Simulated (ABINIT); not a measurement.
# Quasiparticle gap of Mg2Si (Fm-3m) in ABINIT

Aim: the G0W0 gap of Mg2Si (Fm-3m) on PBEsol, step by step.

Program: ABINIT 10.8.3. Level of theory: PBEsol and many-body steps on it, plane waves. Results are calculated unless marked as measured.

This is a report of a sequence of runs, with most program output left out.

### Step 1. The structure

Symmetry: Fm-3m, No. 225, cubic system. Conventional cell: a = 6.350 Å, b = 6.350 Å, c = 6.350 Å, α = 90.00°, β = 90.00°, γ = 90.00°. Mg has 4 Si at 2.75 Å nearest. Si has 8 Mg at 2.75 Å nearest. Farther neighbours are not listed.

The cell and positions come from the Crystallography Open Database and are kept as given unless a step says otherwise.

### Step 2. Ground state

This step: ABINIT 10.8.3; DFT, PBEsol, plane waves, norm-conserving pseudopotentials.

The ground-state density comes first.

run.abi reads:

```
acell 3*1.0 Angstrom
rprim 
  -0.000000000000 3.175000000000 3.175000000000
  3.175000000000 -0.000000000000 3.175000000000
  3.175000000000 3.175000000000 -0.000000000000
ntypat 2
znucl 12 14
natom 3
typat 1 1 2
xred 
  0.250000000000 0.250000000000 0.250000000000
  0.750000000000 0.750000000000 0.750000000000
  0.000000000000 0.000000000000 0.000000000000
pp_dirpath "pseudos"
pseudos "Mg.upf, Si.upf"
ecut 38
ngkpt 6 6 6
nshiftk 1
shiftk 0 0 0
kptopt 1
chksymbreak 0
nband 17
occopt 1
tolvrs 1e-10
nstep 60
prtwf 0
indata_prefix "in"
outdata_prefix "out"
tmpdata_prefix "tmp"
```

Started as:

```sh
$ OMP_NUM_THREADS=1 mpirun -n 4 abinit run.abi > log
```

Run time: 12 s. Hardware: 4 MPI ranks of Arm Neoverse V1, shared host; peak memory 0.34 GiB; 47 s of CPU time.

Numbers from this step:

```
total energy               : -3343.1546 eV
gap                        : 0.1200 eV
k of the valence top       : 0, 0, 0
k of the conduction bottom : 0.5, 0.5, 0
least direct gap           : 1.793 eV
pressure                   : -1.210 GPa
```

The gap is indirect, with the least direct gap 1.67 eV higher.

The cutoff was set for levels, not for stress, so the pressure can be off by some GPa.

### Step 3. Bands along the symmetry lines

The cheap functional maps the bands first; the places of the edges decide which points the dearer methods must see.

run.abi reads:

```
acell 3*1.0 Angstrom
rprim 
  -0.000000000000 3.175000000000 3.175000000000
  3.175000000000 -0.000000000000 3.175000000000
  3.175000000000 3.175000000000 -0.000000000000
ntypat 2
znucl 12 14
natom 3
typat 1 1 2
xred 
  0.250000000000 0.250000000000 0.250000000000
  0.750000000000 0.750000000000 0.750000000000
  0.000000000000 0.000000000000 0.000000000000
pp_dirpath "pseudos"
pseudos "Mg.upf, Si.upf"
ecut 38
iscf -2
irdden 1
kptopt 0
nkpt 50
kpt 
  0.00000000 0.00000000 0.00000000
  0.06250000 0.00000000 0.06250000
  0.12500000 0.00000000 0.12500000
  0.18750000 0.00000000 0.18750000
  0.25000000 0.00000000 0.25000000
  0.31250000 0.00000000 0.31250000
  0.37500000 0.00000000 0.37500000
  0.43750000 0.00000000 0.43750000
  0.50000000 0.00000000 0.50000000
  0.51562500 0.03125000 0.51562500
  0.53125000 0.06250000 0.53125000
  0.54687500 0.09375000 0.54687500
  0.56250000 0.12500000 0.56250000
  0.57812500 0.15625000 0.57812500
  0.59375000 0.18750000 0.59375000
  0.60937500 0.21875000 0.60937500
  0.62500000 0.25000000 0.62500000
  0.37500000 0.37500000 0.75000000
  0.32812500 0.32812500 0.65625000
  0.28125000 0.28125000 0.56250000
  0.23437500 0.23437500 0.46875000
  0.18750000 0.18750000 0.37500000
  0.14062500 0.14062500 0.28125000
  0.09375000 0.09375000 0.18750000
  0.04687500 0.04687500 0.09375000
  0.00000000 0.00000000 0.00000000
  0.06250000 0.06250000 0.06250000
  0.12500000 0.12500000 0.12500000
  0.18750000 0.18750000 0.18750000
  0.25000000 0.25000000 0.25000000
  0.31250000 0.31250000 0.31250000
  0.37500000 0.37500000 0.37500000
  0.43750000 0.43750000 0.43750000
  0.50000000 0.50000000 0.50000000
  0.50000000 0.46875000 0.53125000
  0.50000000 0.43750000 0.56250000
  0.50000000 0.40625000 0.59375000
  0.50000000 0.37500000 0.62500000
  0.50000000 0.34375000 0.65625000
  0.50000000 0.31250000 0.68750000
  0.50000000 0.28125000 0.71875000
  0.50000000 0.25000000 0.75000000
  0.50000000 0.21875000 0.71875000
  0.50000000 0.18750000 0.68750000
  0.50000000 0.15625000 0.65625000
  0.50000000 0.12500000 0.62500000
  0.50000000 0.09375000 0.59375000
  0.50000000 0.06250000 0.56250000
  0.50000000 0.03125000 0.53125000
  0.50000000 0.00000000 0.50000000
istwfk *1
nband 22
nbdbuf 5
tolwfr 1e-07
nstep 50
prtwf 0
prtvol 0
indata_prefix "in"
outdata_prefix "out"
tmpdata_prefix "tmp"
```

Wall time 17 s (4 MPI ranks); peak memory 0.34 GiB; 67 s of CPU time.

Numbers from this step:

* gap: 0.1200 eV
* k of the valence top: 0, 0, 0
* k of the conduction bottom: 0.5, 0, 0.5
* least direct gap: 1.793 eV

The gap is 0.120 eV, as in the run before at this level.

Electronic bands along the path, in eV, zero at the top of the highest filled band:

| point | band 9 | band 10 | band 11 | band 12 | band 13 | band 14 | band 15 | band 16 |
| --- | --- | --- | --- | --- | --- | --- | --- | --- |
| Γ | -9.13 | 0.00 | 0.00 | 0.00 | 1.79 | 2.53 | 2.53 | 2.53 |
| halfway | -8.40 | -2.44 | -1.27 | -1.27 | 1.19 | 1.71 | 4.77 | 4.77 |
| X | -7.13 | -4.46 | -1.96 | -1.96 | 0.12 | 0.39 | 7.88 | 7.88 |
| halfway | -7.12 | -4.35 | -2.62 | -1.88 | 0.32 | 1.23 | 7.00 | 7.28 |
| U | -7.15 | -4.03 | -3.47 | -1.64 | 0.64 | 2.95 | 5.82 | 6.07 |
| jump to K | -7.15 | -4.03 | -3.47 | -1.64 | 0.64 | 2.95 | 5.82 | 6.07 |
| halfway | -8.33 | -2.92 | -1.98 | -0.39 | 2.33 | 3.37 | 3.43 | 3.72 |
| Γ | -9.13 | 0.00 | 0.00 | 0.00 | 1.79 | 2.53 | 2.53 | 2.53 |
| halfway | -8.59 | -2.81 | -0.44 | -0.44 | 1.62 | 2.99 | 2.99 | 4.76 |
| L | -7.69 | -4.79 | -0.71 | -0.71 | 1.23 | 2.51 | 2.51 | 4.90 |
| halfway | -7.43 | -4.40 | -2.50 | -1.49 | 2.11 | 2.36 | 4.48 | 5.02 |
| W | -7.08 | -3.62 | -3.62 | -2.69 | 2.61 | 3.55 | 3.55 | 3.85 |
| halfway | -7.10 | -4.24 | -2.67 | -2.39 | 1.10 | 1.48 | 5.82 | 6.00 |
| X | -7.13 | -4.46 | -1.96 | -1.96 | 0.12 | 0.39 | 7.88 | 7.88 |

### Step 4. Empty states on the mesh, 4×4×4 mesh, 240 bands

The sums over transitions need many empty states on a uniform mesh; this step solves for them.

run.abi reads:

```
acell 3*1.0 Angstrom
rprim 
  -0.000000000000 3.175000000000 3.175000000000
  3.175000000000 -0.000000000000 3.175000000000
  3.175000000000 3.175000000000 -0.000000000000
ntypat 2
znucl 12 14
natom 3
typat 1 1 2
xred 
  0.250000000000 0.250000000000 0.250000000000
  0.750000000000 0.750000000000 0.750000000000
  0.000000000000 0.000000000000 0.000000000000
pp_dirpath "pseudos"
pseudos "Mg.upf, Si.upf"
ecut 38
ngkpt 4 4 4
nshiftk 1
shiftk 0 0 0
kptopt 1
chksymbreak 0
irdden 1
istwfk *1
nband 240
prtvol 0
optdriver 6
gwr_task "HDIAGO"
paral_kgb 0
occopt 1
indata_prefix "in"
outdata_prefix "out"
tmpdata_prefix "tmp"
```

It took 2.5 min on 4 MPI ranks; peak memory 5.3 GiB; 10 min of CPU time.

Numbers from this step:

```yaml
gap: 0.1201 eV
k_of_the_valence_top: 0, 0, 0
k_of_the_conduction_bottom: 0.5, 0.5, 0
least_direct_gap: 1.793 eV
k_points_computed: 8
lowest_point_of_the_top_converged_band_above_the_valence_top: 120.8151 eV
```

On this mesh the gap is 0.120 eV.

### Step 5. Screening, 4×4×4 mesh, 232 bands, screening to 179.6 eV

The RPA dielectric matrix is built and inverted for each q.

This step: RPA screening on PBEsol, plane waves, norm-conserving pseudopotentials.

Edit run.abi of step 4 so:

```diff
@@ -21,10 +21,11 @@
 chksymbreak 0
-irdden 1
 istwfk *1
-nband 240
-prtvol 0
-optdriver 6
-gwr_task "HDIAGO"
-paral_kgb 0
 occopt 1
+irdwfk 1
+optdriver 3
+nband 232
+ecuteps 6.6
+inclvkb 2
+awtr 1
+symchi 1
 indata_prefix "in"
```

Run time: 2.1 min. Hardware: 4 MPI ranks; peak memory 2.2 GiB.

This step gave:

```yaml
eps_infinity_with_local_fields_on_this_mesh_along_the_program_s_q_direction: 29.01
the_same_without_local_fields: 33.02
plasma_frequency: 22.74 eV
plane_waves_in_the_screening_matrix: 339
```

Local fields lower ε∞ by 12 %.

### Step 6. Self-energy, 4×4×4 mesh, 232 bands, screening to 179.6 eV

The self-energy is evaluated for the states that the input lists, and the levels follow from it, in one-shot runs by the linearised quasiparticle equation.

This step: G0W0 on PBEsol, plane waves, norm-conserving pseudopotentials.

Edit run.abi of step 5 so:

```diff
@@ -24,8 +24,29 @@
 irdwfk 1
-optdriver 3
+optdriver 4
 nband 232
+gwcalctyp 0
+ecutsigx 38
+symsigma 1
+nkptgw 8
+kptgw 
+  0.0000000000 0.0000000000 0.0000000000
+  0.2500000000 0.0000000000 0.0000000000
+  0.5000000000 0.0000000000 0.0000000000
+  0.2500000000 0.2500000000 0.0000000000
+  0.5000000000 0.2500000000 0.0000000000
+  -0.2500000000 0.2500000000 0.0000000000
+  0.5000000000 0.5000000000 0.0000000000
+  -0.2500000000 0.5000000000 0.2500000000
+bdgw 
+  9 16
+  9 16
+  9 16
+  9 16
+  9 16
+  9 16
+  9 16
+  9 16
 ecuteps 6.6
-inclvkb 2
-awtr 1
-symchi 1
+irdscr 1
+ppmodel 1
 indata_prefix "in"
```

The job ended after 7 min (4 MPI ranks; peak memory 2.3 GiB; 28 min of CPU time).

This step gave:

- G0W0 gap on the mesh: 0.6700 eV
- starting gap on the mesh: 0.1201 eV
- k of the valence top: 0, 0, 0
- k of the conduction bottom: 0.5, 0.5, 0
- Z at the valence top: 0.754
- Z at the conduction bottom: 0.777
- least direct G0W0 gap on the computed points: 2.323 eV

The gap on the mesh goes from 0.12 eV to 0.67 eV, a correction of +0.55 eV.

Limits: finite bands, cutoff and mesh; coarse k mesh. v1 is the top filled band, c1 the lowest empty one. The levels before and after the correction (eV, zero at the valence-band top of each column):

```csv
,conduction bottom,valence top
Kohn-Sham,0.12,0.00
G0W0,0.67,0.00
```

```csv
,level,energy (eV)
Kohn-Sham,Γ v3-v1,0.000
Kohn-Sham,Γ c1,1.793
Kohn-Sham,Γ c2-c3,2.534
Kohn-Sham,(0.5 0.5 0) v3,-4.455
Kohn-Sham,(0.5 0.5 0) v2-v1,-1.960
Kohn-Sham,(0.5 0.5 0) c1,0.120
Kohn-Sham,(0.5 0.5 0) c2,0.385
Kohn-Sham,(0.5 0.5 0) c3,7.882
G0W0,Γ v3-v1,0.000
G0W0,Γ c1,2.323
G0W0,Γ c2-c3,3.287
G0W0,(0.5 0.5 0) v3,-4.395
G0W0,(0.5 0.5 0) v2-v1,-1.916
G0W0,(0.5 0.5 0) c1,0.670
G0W0,(0.5 0.5 0) c2,1.046
G0W0,(0.5 0.5 0) c3,8.315
```

### Step 7. Where the time went

Times are wall times on 4 MPI ranks of Arm Neoverse V1, shared host, good to a factor of about two.

```csv
step,time,share,memory (GiB)
ground state,12 s,2 %,0.34
bands along the symmetry lines,17 s,2 %,0.34
empty states on the mesh,2.5 min,21 %,5.3
screening,2.1 min,17 %,2.2
self-energy,7 min,58 %,2.3
```

### Step 8. What came out

| Quantity | Value |
| --- | --- |
| PBEsol gap | 0.12 eV, indirect |
| G0W0 gap on the mesh | 0.67 eV |
| GW settings | 4×4×4 mesh, 232 bands, screening to 179.6 eV, Godby-Needs plasmon pole |
| known limits | not at the basis limit; mesh may overstate the screening; coarse k mesh |

In words: G0W0 moves the gap on the mesh from 0.12 eV to 0.67 eV (+0.55 eV), with Z of 0.75 and 0.78 at the edges. Local fields lower the RPA ε∞ on this mesh from 33.02 to 29.01. The dearest step here is «self-energy». Bands and cutoff are finite, so the gap is not at the basis limit. The miss can reach some tenths of an eV and take either sign; the mesh is an error of its own. The 4×4×4 mesh is coarse for this cell, which bears on the long-range parts of exchange and screening. The RPA ε∞ on this mesh reaches over 25; with a narrow direct gap a coarse mesh can overstate it, and the correction is then too small.

[Paths, hosts, dates, memory and timing lines, banners, echoed tables and standing remarks are left out of the program output.]

[Logs are printed without paths, hosts, clocks, repeated set-up lines and the standing remarks that a program may print on its own settings, such as how far it seeks lower states.]

[Runs of the session that timed out or met a known fault of the program may be left out.]

[Hosts, paths, dates, database ids (printed as entryN), source tags and the programs' standing remarks are cut or masked in the printed files.]

[G0W0 gaps are taken among the corrected bands and points alone; a level outside them can change the order at an edge.]

[Where the unnamed code stands beside ABINIT at settings called matched, ABINIT's density can come from a denser mesh and the files from another edition; pairs whose starting gaps differed by over 0.03 eV were left out, so agreement reads better than it is.]
